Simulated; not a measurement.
The system is SrCl2, space group Fm-3m.

```
Sr Cl
1.0
     0.00000    3.48835    3.48835
     3.48835    0.00000    3.48835
     3.48835    3.48835    0.00000
Sr Cl
1 2
Cartesian
  0.0000 0.0000 0.0000
  5.2325 5.2325 5.2325
  1.7442 1.7442 1.7442
```

Method: DFT, PBE, plane-wave PAW, default files, scalar-relativistic, independent-particle optical response without local fields. Settings: response mesh 4×4×4, line width 0.15 eV, cutoff 420 eV, fixed occupations. Excitons and phonon-assisted transitions are missing, and so are local fields; PBE gaps are as a rule too small, which pulls the onset down and ε∞ up.

Q: Give the Im ε against photon energy at this level of theory.

Light drives vertical transitions, so the absorption sets in only above the least direct gap, 5.51 eV, apart from the broadening. The most distinct maxima of the Im ε, any direction lie at 7.60 and 9.55 eV, the highest at 7.6 eV. It passes 3 % of its top at 5.85 eV.

The Im ε, any direction has structure finer than the step of the table below, so its rows give means over 0.5 eV, whole bins alone (the curve runs from 0 to 15 eV). Peaks (eV: height): 7.60: 8.86, 9.55: 4.94.

Im ε, any direction against photon energy; means over each step:

photon energy (eV), Im ε, any direction and a bar:
```
      5.0       0.00 
      5.5       0.03 
      6.0       0.50 ##
      6.5       1.60 ######
      7.0       3.00 ############
      7.5       7.67 ##############################
      8.0       6.45 #########################
      8.5       4.70 ##################
      9.0       3.09 ############
      9.5       4.42 #################
     10.0       3.02 ############
     10.5       1.74 #######
     11.0       1.86 #######
     11.5       2.54 ##########
     12.0       2.32 #########
     12.5       2.57 ##########
     13.0       2.22 #########
     13.5       1.72 #######
     14.0       1.89 #######
     14.5       1.86 #######
```

The run (SCF and optical response, PBE, SrCl2, 3 atoms, k-mesh 6×6×6, cutoff 420 eV, dense mesh 4×4×4) took 2.6 s on 4 threads of Arm Neoverse V2, shared host.

[Logs are printed without paths, hosts, clocks, repeated set-up lines and the standing remarks that a program may print on its own settings, such as how far it seeks lower states.]

[Hosts, paths, dates, database ids (printed as entryN), source tags and the programs' standing remarks are cut or masked in the printed files.]
